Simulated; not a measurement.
## MgF2 (Sellaite): band gap by G0W0 on PBE

It takes space group P4_2/mnm (No. 136, tetragonal). Conventional cell: a = 4.625 Å, b = 4.625 Å, c = 3.052 Å, α = 90.00°, β = 90.00°, γ = 90.00°. Nearest to Mg lie 6 F at 1.98 to 2.00 Å. Nearest to F lie 3 Mg at 1.98 to 2.00 Å. Farther neighbours and most contacts between anions are not listed.

```xyz
6
Lattice="4.6250 0.0000 0.0000 0.0000 4.6250 0.0000 0.0000 0.0000 3.0520" Properties=species:S:1:pos:R:3 pbc="T T T"
Mg    0.0000    0.0000    0.0000
Mg    2.3125    2.3125    1.5260
F     1.4014    1.4014    0.0000
F     0.9111    3.7139    1.5260
F     3.2236    3.2236    0.0000
F     3.7139    0.9111    1.5260
```

```yaml
method: DFT, PBE, plane waves, PAW (and 1 further level or step)
program: unnamed code
settings_of_one_run: cutoff 420 eV, 6×6×8 k-mesh, smearing width 0.02 eV, default PAW, PAW set soft 2
cost: 2 runs, 58 s in all on 1 × NVIDIA H100 80GB HBM3 (shared by 6 runs) with 3 threads of AMD EPYC 7R13 (Zen 3), shared host (the runs of this entry)
notes: The cell and positions come from the Crystallography Open Database and are kept as given unless a step says otherwise.
pbe_gap_over_mesh_and_path: 7.134 eV, direct, at k = Γ
g0w0_pbe_gap_over_13_of_24_irreducible_mesh_points: 11.437 eV, direct, at k = Γ
gw_settings: 4×4×6 mesh, 419 empty bands, screening to 200 eV
known_limits: finite bands, screening cutoff and k mesh; no spin-orbit coupling in G0W0
```

Over 13 of 24 irreducible mesh points the G0W0 gap is 11.437 eV, direct, at k = Γ. The PBE gap of this run on the mesh is 7.135 eV. The two states that bound the G0W0 gap lie that far apart at the start, so the correction of the gap is 11.437 − 7.135 = +4.302 eV. The valence state moves by −0.382 − 2.439 = −2.821 eV and the conduction state by 11.056 − 9.574 = +1.482 eV, on the run's own scale; with 92 bands the edge states move by −2.712 and +1.570 eV, so the split between the edges depends on the bands and cutoff.

### From HSE06 to G0W0: MgF2 (Sellaite)

It takes space group P4_2/mnm (No. 136, tetragonal). The conventional cell has a = 4.625 Å, b = 4.625 Å, c = 3.052 Å, α = 90.00°, β = 90.00°, γ = 90.00°. Nearest to Mg lie 6 F at 1.98 to 2.00 Å. F has 3 Mg at 1.98 to 2.00 Å nearest. Farther neighbours and most contacts between anions are not listed.

```xyz
6
Lattice="4.6250 0.0000 0.0000 0.0000 4.6250 0.0000 0.0000 0.0000 3.0520" Properties=species:S:1:pos:R:3 pbc="T T T"
Mg    0.0000    0.0000    0.0000
Mg    2.3125    2.3125    1.5260
F     1.4014    1.4014    0.0000
F     0.9111    3.7139    1.5260
F     3.2236    3.2236    0.0000
F     3.7139    0.9111    1.5260
```

```yaml
method: G0W0 on HSE06, plane waves, PAW (and 1 further level or step)
program: unnamed code
settings_of_one_run: cutoff 420 eV, 4×4×6 k-mesh, default PAW, empty bands 194, screening cutoff 120 eV, screening contour deformation, QP bands (v2, c2), PAW set soft 2
cost: 2 runs, 80 s in all on 1 × NVIDIA H100 80GB HBM3 (shared by 6 runs) with 3 threads of AMD EPYC 7R13 (Zen 3), shared host (the runs of this entry)
notes: In doubt: masses and optical values from hybrid runs of this build are listed as unsure (in some of the runs), which bears on the screening that GW takes from such a start. The cell and positions come from the Crystallography Open Database and are kept as given unless a step says otherwise.
hse06_gap_over_mesh_and_listed_points: 9.446 eV, direct, at k = Γ
g0w0_hse06_gap_over_12_of_24_irreducible_mesh_points: 12.239 eV, direct, at k = Γ
gw_settings: 4×4×6 mesh, 194 empty bands, screening to 120 eV
known_limits: finite bands, screening cutoff and k mesh; no spin-orbit coupling in G0W0
```

Over 12 of 24 irreducible mesh points the G0W0 gap is 12.239 eV, direct, at k = Γ. The HSE06 gap of this run on the mesh is 9.446 eV. The two states that bound the G0W0 gap lie that far apart at the start, so the correction of the gap is 12.239 − 9.446 = +2.793 eV. The valence state moves by −0.844 − 0.656 = −1.500 eV and the conduction state by 11.395 − 10.102 = +1.293 eV, on the run's own scale; how far single levels stand from their limit in bands is not shown.

[Paths, hosts, dates, memory and timing lines, banners, echoed tables and standing remarks are left out of the program output.]

[Logs are printed without paths, hosts, clocks, repeated set-up lines and the standing remarks that a program may print on its own settings, such as how far it seeks lower states.]

[Runs of the session that timed out or met a known fault of the program may be left out.]

[Cells called generated may have been cut or substituted from an entry of the Crystallography Open Database or the Materials Project.]

[Hosts, paths, dates, database ids (printed as entryN), source tags and the programs' standing remarks are cut or masked in the printed files.]
